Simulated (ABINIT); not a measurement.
**Beyond one shot: LiGeN (P6_3mc)**

Wanted: G0W0 and self-consistent gaps of LiGeN (P6_3mc), with the cost of the cycles.

Program: ABINIT 10.8.3. Level of theory: PBE and many-body steps on it, plane waves. Results are calculated unless marked as measured.

## Step 1: The structure

The structure is hexagonal, space group P6_3mc (No. 186). Conventional cell: a = 3.012 Å, b = 3.012 Å, c = 9.419 Å, α = 90.00°, β = 90.00°, γ = 120.00°. Li has 3 N at 2.18 Å nearest. Nearest to Ge lie 3 N at 2.00 Å. Nearest to N lie 3 Ge at 2.00 Å and 3 Li at 2.18 Å. Farther neighbours and most contacts between anions are not listed.

The cell and positions are those that the Materials Project relaxed with its own functionals (PBE, PBE+U or r2SCAN), kept fixed.

## Step 2: Empty states on the mesh, 3×3×1 mesh, 85 bands

This step: ABINIT 10.8.3; DFT, PBE, plane waves, norm-conserving pseudopotentials.

The sums over transitions need many empty states on a uniform mesh; this step solves for them.

Input file run.abi:

```
acell 3*1.0 Angstrom
rprim 
  3.012408535488 -0.000000000022 0.000000000000
  -1.506204267725 2.608822318321 0.000000000000
  0.000000000000 0.000000000000 9.419459000000
ntypat 3
znucl 3 32 7
natom 6
typat 1 1 2 2 3 3
xred 
  0.666666666667 0.333333333333 0.743392000000
  0.333333333333 0.666666666667 0.243392000000
  -0.000000000000 -0.000000000000 0.498023000000
  -0.000000000000 -0.000000000000 0.998023000000
  0.333333333333 0.666666666667 0.603223000000
  0.666666666667 0.333333333333 0.103223000000
pp_dirpath "pseudos"
pseudos "Li.upf, Ge.upf, N.upf"
ecut 56
ngkpt 3 3 1
nshiftk 1
shiftk 0 0 0
kptopt 1
chksymbreak 0
iscf -2
irdden 1
istwfk *1
nband 85
nbdbuf 6
tolwfr 1e-09
nstep 60
prtvol 0
indata_prefix "in"
outdata_prefix "out"
tmpdata_prefix "tmp"
```

Started as:

```
> OMP_NUM_THREADS=1 mpirun -n 3 abinit run.abi > log
```

Numbers of over 12 decimals in the logs are rounded to 6 here.

The log of the run:

```text
.Version 10.8.3 of ABINIT. v10.8.2 released Aug 2026.

 Symmetries : space group P6_3 m c (#186); Bravais hP (primitive hexag.)
[... echo of the input left out ...]
== DATASET  1 ==================================================================
-   mpi_nproc: 3, omp_nthreads: 1 (-1 if OMP is not activated)

--- !DatasetInfo
iteration_state: {dtset: 1, }
dimensions: {natom: 6, nkpt: 3, mband: 85, nsppol: 1, nspinor: 1, nspden: 1, mpw: 10115, }
cutoff_energies: {ecut:  56.0, pawecutdg:  -1.0, }
[...]
1.17092    1.17092    1.18165    1.19567    1.19567    1.29386    1.33836    1.37824
   1.38427    1.38427    1.40349    1.48024    1.48024    1.48669    1.55756    1.58108
   1.58108    1.60017    1.60017    1.65540    1.65541
 prteigrs : prtvol=0 or 1, do not print more k-points.

== END DATASET(S) ==============================================================
================================================================================

 -outvars: echo values of variables after computation  --------
            nband          85
             nkpt           3
          spgroup         186
 [... the other variables as echoed above ...]

 Calculation completed.
```

Run time: 26 s. Hardware: 3 MPI ranks of Arm Neoverse V1, shared host; peak memory 0.34 GiB.

Numbers from this step:

* gap: 2.628 eV
* k of the valence top: 0.3333, 0, 0
* k of the conduction bottom: 0.3333, 0.3333, 0
* least direct gap: 2.631 eV
* k points computed: 3
* lowest point of the top converged band, above the valence top: 36.96 eV

On this mesh the gap is 2.628 eV.

The density comes from a self-consistent run that is not shown.

## Step 3: Screening, 3×3×1 mesh, 79 bands, screening to 106.1 eV

The RPA dielectric matrix is built and inverted for each q.

This step: RPA screening on PBE, plane waves, norm-conserving pseudopotentials.

run.abi, as its differences from that of step 2:

```diff
@@ -24,10 +24,11 @@
 chksymbreak 0
-iscf -2
-irdden 1
 istwfk *1
-nband 85
-nbdbuf 6
-tolwfr 1e-09
-nstep 60
-prtvol 0
+occopt 1
+irdwfk 1
+optdriver 3
+nband 79
+ecuteps 3.9
+inclvkb 2
+awtr 1
+symchi 1
 indata_prefix "in"
```

Started as:

```
> OMP_NUM_THREADS=1 mpirun -n 4 abinit run.abi > log
```

The log of the run:

```text
.Version 10.8.3 of ABINIT. v10.8.2 released Aug 2026.

 Symmetries : space group P6_3 m c (#186); Bravais hP (primitive hexag.)
[... echo of the input left out ...]
== DATASET  1 ==================================================================
-   mpi_nproc: 4, omp_nthreads: 1 (-1 if OMP is not activated)

--- !DatasetInfo
iteration_state: {dtset: 1, }
dimensions: {natom: 6, nkpt: 3, mband: 79, nsppol: 1, nspinor: 1, nspden: 1, mpw: 10115, }
cutoff_energies: {ecut:  56.0, pawecutdg:  -1.0, }
electrons: {nelect:   6.00000000E+01, charge:   0.00000000E+00, occopt:   1.00000000E+00, tsmear:   1.00000000E-02, }

 SCREENING: Calculation of the susceptibility and dielectric matrices

 Based on a program developped by R.W. Godby, V. Olevano, G. Onida, and L. Reining.
 Incorporated in ABINIT by V. Olevano, G.-M. Rignanese, and M. Torrent.
.Using double precision arithmetic ; gwpc =  8

[... cell and pseudopotentials left out ...]
--------------------------------------------------------------------------------

 ==== K-mesh for the wavefunctions ====
 Number of points in the irreducible wedge :     3
[... list of points left out ...]
 Together with 12 symmetry operations and time-reversal symmetry
 yields     9 points in the full Brillouin Zone.

 ==== Q-mesh for the screening function ====
 Number of points in the irreducible wedge :     3
[... list of points left out ...]
 Together with 12 symmetry operations and time-reversal symmetry
 yields     9 points in the full Brillouin Zone.

 setmesh: FFT mesh size selected  =    24x   24x   80
          total number of points  =        46080

 vcoul_init : cutoff-mode = AUXILIARY_FUNCTION
 q-points for optical limit:   1
     1)      0.000010    0.000020    0.000030

- screening: taking advantage of time-reversal symmetry
- Maximum band index for partially occupied states nbvw = 30
- Remaining bands to be divided among processors   nbcw = 49
- Number of bands treated by each node ~12

 Number of electrons calculated from density =   60.0000; Expected =   60.0000
 average of density, n =  0.120108
 r_s =    1.2573
 omega_plasma =   33.4303 [eV]

 calculating chi0 at frequencies [eV] :
  1    0.000000E+00    0.000000E+00
  2    0.000000E+00    3.343034E+01

--------------------------------------------------------------------------------
  q-point number  1        q = ( 0.000000, 0.000000, 0.000000) [r.l.u.]
--------------------------------------------------------------------------------
[... chi0 elements left out ...]
 For q-point:  0.000010 0.000020 0.000030
  dielectric constant =  11.8737
  dielectric constant without local fields =  13.4100

  Average fulfillment of the sum rule on Im[epsilon] for q-point    1 :     30.60  [%]
[... wings left out ...]
  q-point number  2        q = ( 0.333333, 0.000000, 0.000000) [r.l.u.]
--------------------------------------------------------------------------------
[... chi0 elements left out ...]
  Average fulfillment of the sum rule on Im[epsilon] for q-point    2 :     29.56  [%]

 [... 1 further q-points ...]
```

It took 16 s on 4 MPI ranks; peak memory 0.96 GiB.

This step gave:

```yaml
eps_infinity_with_local_fields_on_this_mesh_along_the_program_s_q_direction: 11.87
the_same_without_local_fields: 13.41
plasma_frequency: 33.43 eV
plane_waves_in_the_screening_matrix: 201
```

Local fields lower ε∞ by 11 %. On a Γ-centred mesh this coarse the value itself is usually too large, while a short band sum pulls it down.

## Step 4: G0W0

The self-energy is evaluated for the states that the input lists, and the levels follow from it, in one-shot runs by the linearised quasiparticle equation.

This step: G0W0 on PBE, plane waves, norm-conserving pseudopotentials.

run.abi, as its differences from that of step 3:

```diff
@@ -27,8 +27,19 @@
 irdwfk 1
-optdriver 3
+optdriver 4
 nband 79
+gwcalctyp 0
+ecutsigx 56
+symsigma 1
+nkptgw 3
+kptgw 
+  0.3333333333 0.0000000000 0.0000000000
+  0.3333333333 0.3333333333 0.0000000000
+  0.0000000000 0.0000000000 0.0000000000
+bdgw 
+  29 32
+  29 32
+  26 32
 ecuteps 3.9
-inclvkb 2
-awtr 1
-symchi 1
+irdscr 1
+ppmodel 1
 indata_prefix "in"
```

The log of the run:

```text
.Version 10.8.3 of ABINIT. v10.8.2 released Aug 2026.

 Symmetries : space group P6_3 m c (#186); Bravais hP (primitive hexag.)
[... echo of the input left out ...]
== DATASET  1 ==================================================================
-   mpi_nproc: 4, omp_nthreads: 1 (-1 if OMP is not activated)

--- !DatasetInfo
iteration_state: {dtset: 1, }
dimensions: {natom: 6, nkpt: 3, mband: 79, nsppol: 1, nspinor: 1, nspden: 1, mpw: 10115, }
cutoff_energies: {ecut:  56.0, pawecutdg:  -1.0, }
electrons: {nelect:   6.00000000E+01, charge:   0.00000000E+00, occopt:   1.00000000E+00, tsmear:   1.00000000E-02, }

 SIGMA: Calculation of the GW corrections

 Based on a program developped by R.W. Godby, V. Olevano, G. Onida, and L. Reining.
 Incorporated in ABINIT by V. Olevano, G.-M. Rignanese, and M. Torrent.
.Using double precision arithmetic ; gwpc =  8

[... cell and pseudopotentials left out ...]
--------------------------------------------------------------------------------

 ==== K-mesh for the wavefunctions ====
 Number of points in the irreducible wedge :     3
[... list of points left out ...]
 Together with 12 symmetry operations and time-reversal symmetry
 yields     9 points in the full Brillouin Zone.

 ==== Q-mesh for screening function ====
 Number of points in the irreducible wedge :     3
[... list of points left out ...]
 Together with 12 symmetry operations and time-reversal symmetry
 yields     9 points in the full Brillouin Zone.

 vcoul_init : cutoff-mode = AUXILIARY_FUNCTION
 q-points for optical limit:   1
     1)      0.000010    0.000020    0.000030
 setmesh: FFT mesh size selected  =    36x   36x  120
          total number of points  =       155520

 Number of electrons calculated from density =   60.0000; Expected =   60.0000
 average of density, n =  0.120108
 r_s =    1.2573
 omega_plasma =   33.4303 [eV]

 === KS Band Gaps ===
  >>>> For spin  1
   Minimum direct gap =   2.6309 [eV], located at k-point      :   0.3333  0.3333  0.0000
   Fundamental gap    =   2.6282 [eV], Top of valence bands at :   0.3333  0.0000  0.0000
                                       Bottom of conduction at :   0.3333  0.3333  0.0000
 SIGMA fundamental parameters:
 PLASMON POLE MODEL  1
 number of plane-waves for SigmaX                10115
 number of plane-waves for SigmaC and W            201
 number of plane-waves for wavefunctions         10115
 number of bands                                    79
 number of independent spin polarizations            1
 number of spinorial components                      1
 number of k-points in IBZ                           3
 number of q-points in IBZ                           3
 number of symmetry operations                      12
 number of k-points in BZ                            9
 number of q-points in BZ                            9
 number of frequencies for dSigma/dE                 9
 frequency step for dSigma/dE [eV]                0.25
 number of omega for Sigma on real axis              0
 max omega for Sigma on real axis  [eV]           0.00
 zcut for avoiding poles [eV]                     0.10

 EPSILON^-1 parameters (SCR file):
 dimension of the eps^-1 matrix on file            201
 dimension of the eps^-1 matrix used               201
 number of plane-waves for wavefunctions         10115
 number of bands                                    79
 number of q-points in IBZ                           3
 number of frequencies                               2
 number of real frequencies                          1
 number of imag frequencies                          1

 matrix elements of self-energy operator (all in [eV])

 Perturbative Calculation

--- !SelfEnergy_ee
iteration_state: {dtset: 1, }
kpoint     : [   0.333,    0.000,    0.000, ]
spin       : 1
KS_gap     :    2.900
QP_gap     :    3.547
Delta_QP_KS:    0.647
data: !SigmaeeData |
     Band     E0 <VxcDFT>   SigX SigC(E0)      Z dSigC/dE  Sig(E)    E-E0       E
       29   4.000 -12.709 -15.847   2.861   0.783  -0.277 -12.926  -0.217   3.782
       30   5.238 -14.916 -17.813   3.015   0.778  -0.286 -14.825   0.091   5.329
       31   8.139 -12.586  -7.956  -3.712   0.804  -0.244 -11.848   0.738   8.876
       32   8.468 -12.440  -7.747  -3.750   0.803  -0.246 -11.683   0.757   9.224

--- !SelfEnergy_ee
iteration_state: {dtset: 1, }
kpoint     : [   0.333,    0.333,    0.000, ]
spin       : 1
KS_gap     :    2.631
QP_gap     :    3.345
Delta_QP_KS:    0.715
data: !SigmaeeData |
     Band     E0 <VxcDFT>   SigX SigC(E0)      Z dSigC/dE  Sig(E)    E-E0       E
       29   4.115 -12.459 -15.170   2.345   0.793  -0.261 -12.750  -0.291   3.824
       30   5.236 -14.077 -16.485   2.325   0.791  -0.265 -14.143  -0.066   5.170
[...]
--- !SelfEnergy_ee
iteration_state: {dtset: 1, }
kpoint     : [   0.000,    0.000,    0.000, ]
spin       : 1
KS_gap     :    2.868
QP_gap     :    3.455
Delta_QP_KS:    0.587
data: !SigmaeeData |
     Band     E0 <VxcDFT>   SigX SigC(E0)      Z dSigC/dE  Sig(E)    E-E0       E
[...]
30   5.111 -15.074 -18.089   3.198   0.772  -0.296 -14.932   0.142   5.253
       31   7.979 -12.967  -8.137  -3.919   0.800  -0.249 -12.238   0.729   8.708
       32   8.934 -14.060  -8.662  -4.066   0.794  -0.259 -13.002   1.058   9.993

 New Fermi energy :        2.543964E-01 Ha ,    6.922478E+00 eV

 === QP Band Gaps ===
  >>>> For spin  1
   Minimum direct gap =   3.3454 [eV], located at k-point      :   0.3333  0.3333  0.0000
   Fundamental gap    =   3.1861 [eV], Top of valence bands at :   0.3333  0.0000  0.0000
                                       Bottom of conduction at :   0.3333  0.3333  0.0000

== END DATASET(S) ==============================================================
================================================================================

 -outvars: echo values of variables after computation  --------
           etotal      0.0000000000E+00
            nband          79
             nkpt           3
          spgroup         186
 [... the other variables as echoed above ...]

 Calculation completed.
```

Run time: 9.3 s. Hardware: 4 MPI ranks; peak memory 0.95 GiB; 37 s of CPU time.

Numbers from this step:

```yaml
g0w0_gap_on_the_points_computed: 3.187 eV
starting_gap_on_the_mesh: 2.628 eV
k_of_the_valence_top: 0.3333, 0, 0
k_of_the_conduction_bottom: 0.3333, 0.3333, 0
z_at_the_valence_top: 0.778
z_at_the_conduction_bottom: 0.801
least_direct_g0w0_gap_on_the_computed_points: 3.346 eV
```

The gap on the mesh goes from 2.63 eV to 3.19 eV, a correction of +0.56 eV.

## Step 5: evGW0, cycle 1

This step: evGW0 on PBE, plane waves, norm-conserving pseudopotentials.

run.abi, as its differences from that of step 4:

```diff
@@ -29,3 +29,3 @@
 nband 79
-gwcalctyp 0
+gwcalctyp 10
 ecutsigx 56
@@ -34,9 +34,9 @@
 kptgw 
+  0.0000000000 0.0000000000 0.0000000000
   0.3333333333 0.0000000000 0.0000000000
   0.3333333333 0.3333333333 0.0000000000
-  0.0000000000 0.0000000000 0.0000000000
 bdgw 
-  29 32
-  29 32
-  26 32
+  23 34
+  23 34
+  23 34
 ecuteps 3.9
```

The log of the run:

```text
.Version 10.8.3 of ABINIT. v10.8.2 released Aug 2026.

 Symmetries : space group P6_3 m c (#186); Bravais hP (primitive hexag.)
[... echo of the input left out ...]
== DATASET  1 ==================================================================
-   mpi_nproc: 4, omp_nthreads: 1 (-1 if OMP is not activated)

--- !DatasetInfo
iteration_state: {dtset: 1, }
dimensions: {natom: 6, nkpt: 3, mband: 79, nsppol: 1, nspinor: 1, nspden: 1, mpw: 10115, }
cutoff_energies: {ecut:  56.0, pawecutdg:  -1.0, }
electrons: {nelect:   6.00000000E+01, charge:   0.00000000E+00, occopt:   1.00000000E+00, tsmear:   1.00000000E-02, }

 SIGMA: Calculation of the GW corrections

 Based on a program developped by R.W. Godby, V. Olevano, G. Onida, and L. Reining.
 Incorporated in ABINIT by V. Olevano, G.-M. Rignanese, and M. Torrent.
.Using double precision arithmetic ; gwpc =  8

[... cell and pseudopotentials left out ...]
--------------------------------------------------------------------------------

 ==== K-mesh for the wavefunctions ====
 Number of points in the irreducible wedge :     3
[... list of points left out ...]
 Together with 12 symmetry operations and time-reversal symmetry
 yields     9 points in the full Brillouin Zone.

 ==== Q-mesh for screening function ====
 Number of points in the irreducible wedge :     3
[... list of points left out ...]
 Together with 12 symmetry operations and time-reversal symmetry
 yields     9 points in the full Brillouin Zone.

 vcoul_init : cutoff-mode = AUXILIARY_FUNCTION
 q-points for optical limit:   1
     1)      0.000010    0.000020    0.000030
 setmesh: FFT mesh size selected  =    36x   36x  120
          total number of points  =       155520

 Number of electrons calculated from density =   60.0000; Expected =   60.0000
[...]
--- !SelfEnergy_ee
iteration_state: {dtset: 1, }
kpoint     : [   0.333,    0.000,    0.000, ]
spin       : 1
KS_gap     :    2.900
QP_gap     :    3.547
Delta_QP_KS:    0.647
data: !SigmaeeData |
     Band     E_DFT   <VxcDFT>   E(N-1)  <Hhartree>   SigX  SigC[E(N-1)]    Z     dSigC/dE  Sig[E(N)]  DeltaE  E(N)_pert E(N)_diago
[...]
--- !SelfEnergy_ee
iteration_state: {dtset: 1, }
kpoint     : [   0.333,    0.333,    0.000, ]
spin       : 1
KS_gap     :    2.631
QP_gap     :    3.345
Delta_QP_KS:    0.715
data: !SigmaeeData |
     Band     E_DFT   <VxcDFT>   E(N-1)  <Hhartree>   SigX  SigC[E(N-1)]    Z     dSigC/dE  Sig[E(N)]  DeltaE  E(N)_pert E(N)_diago
[...]
33     9.733   -11.730     9.733    21.464    -6.917    -3.930     0.797    -0.254   -11.026     0.705    10.438    10.617
       34     9.733   -11.730     9.733    21.464    -6.917    -3.930     0.797    -0.254   -11.026     0.705    10.438    10.617

 New Fermi energy :        2.578387E-01 Ha ,    7.016147E+00 eV

 === QP Band Gaps ===
  >>>> For spin  1
   Minimum direct gap =   3.5241 [eV], located at k-point      :   0.3333  0.3333  0.0000
   Fundamental gap    =   3.3214 [eV], Top of valence bands at :   0.3333  0.0000  0.0000
                                       Bottom of conduction at :   0.3333  0.3333  0.0000

 writing QP data on file : out_QPS

 Convergence of QP corrections
 >>>>> For spin  1 <<<<<
.  kptgw no:  1; Maximum DeltaE = (   0.000   0.000) for band index: 10
.  kptgw no:  2; Maximum DeltaE = (  -0.411   0.007) for band index: 12
.  kptgw no:  3; Maximum DeltaE = (  -0.259   0.020) for band index: 12

== END DATASET(S) ==============================================================
================================================================================

 -outvars: echo values of variables after computation  --------
           etotal      0.0000000000E+00
            nband          79
             nkpt           3
          spgroup         186
 [... the other variables as echoed above ...]

 Calculation completed.
```

Wall time 16 s (4 MPI ranks); peak memory 1.2 GiB.

Numbers from this step:

| Quantity | Value |
| --- | --- |
| quasiparticle gap on the points computed | 3.322 eV |
| gap of the density functional on the mesh | 2.628 eV |
| k of the valence top | 0.3333, 0, 0 |
| k of the conduction bottom | 0.3333, 0.3333, 0 |
| Z at the valence top | 0.778 |
| Z at the conduction bottom | 0.801 |
| least direct quasiparticle gap on the computed points | 3.524 eV |

Against G0W0 in ABINIT (3×3×1 mesh, 79 bands, screening to 106.1 eV, Godby-Needs plasmon pole), the gap moves by +0.135 eV. This first cycle still uses the starting levels; it takes the full correction, at all points of the mesh, and its linearised value is 3.187 eV.

## Step 6: evGW0, cycle 2

The corrected levels of the last cycle go back in.

run.abi, as its differences from that of step 5:

```diff
@@ -44,2 +44,3 @@
 ppmodel 1
+irdqps 1
 indata_prefix "in"
```

The log of the run:

```text
.Version 10.8.3 of ABINIT. v10.8.2 released Aug 2026.

 Symmetries : space group P6_3 m c (#186); Bravais hP (primitive hexag.)
[... echo of the input left out ...]
== DATASET  1 ==================================================================
-   mpi_nproc: 4, omp_nthreads: 1 (-1 if OMP is not activated)

--- !DatasetInfo
iteration_state: {dtset: 1, }
dimensions: {natom: 6, nkpt: 3, mband: 79, nsppol: 1, nspinor: 1, nspden: 1, mpw: 10115, }
cutoff_energies: {ecut:  56.0, pawecutdg:  -1.0, }
[...]
Convergence of QP corrections
 >>>>> For spin  1 <<<<<
.  kptgw no:  1; Maximum DeltaE = (   0.000   0.000) for band index: 12
.  kptgw no:  2; Maximum DeltaE = (   0.000   0.000) for band index:  1
.  kptgw no:  3; Maximum DeltaE = (   0.117   0.002) for band index: 11

== END DATASET(S) ==============================================================
================================================================================

 -outvars: echo values of variables after computation  --------
           etotal      0.0000000000E+00
            nband          79
             nkpt           3
          spgroup         186
 [... the other variables as echoed above ...]

 Calculation completed.
```

It took 16 s on 4 MPI ranks; peak memory 1.2 GiB; 65 s of CPU time.

This step gave:

```yaml
quasiparticle_gap_on_the_points_computed: 3.253 eV
gap_of_the_density_functional_on_the_mesh: 2.628 eV
k_of_the_valence_top: 0.3333, 0, 0
k_of_the_conduction_bottom: 0.3333, 0.3333, 0
least_direct_quasiparticle_gap_on_the_computed_points: 3.421 eV
```

Against the cycle before, the gap moves by −0.069 eV.

(Part 1 of 2 ends here.)

[Paths, hosts, dates, memory and timing lines, banners, echoed tables and standing remarks are left out of the program output.]

[Logs are printed without paths, hosts, clocks, repeated set-up lines and the standing remarks that a program may print on its own settings, such as how far it seeks lower states.]

[Runs of the session that timed out or met a known fault of the program may be left out.]

[Hosts, paths, dates, database ids (printed as entryN), source tags and the programs' standing remarks are cut or masked in the printed files.]

[G0W0 gaps are taken among the corrected bands and points alone; a level outside them can change the order at an edge.]

[Where the unnamed code stands beside ABINIT at settings called matched, ABINIT's density can come from a denser mesh and the files from another edition; pairs whose starting gaps differed by over 0.03 eV were left out, so agreement reads better than it is.]
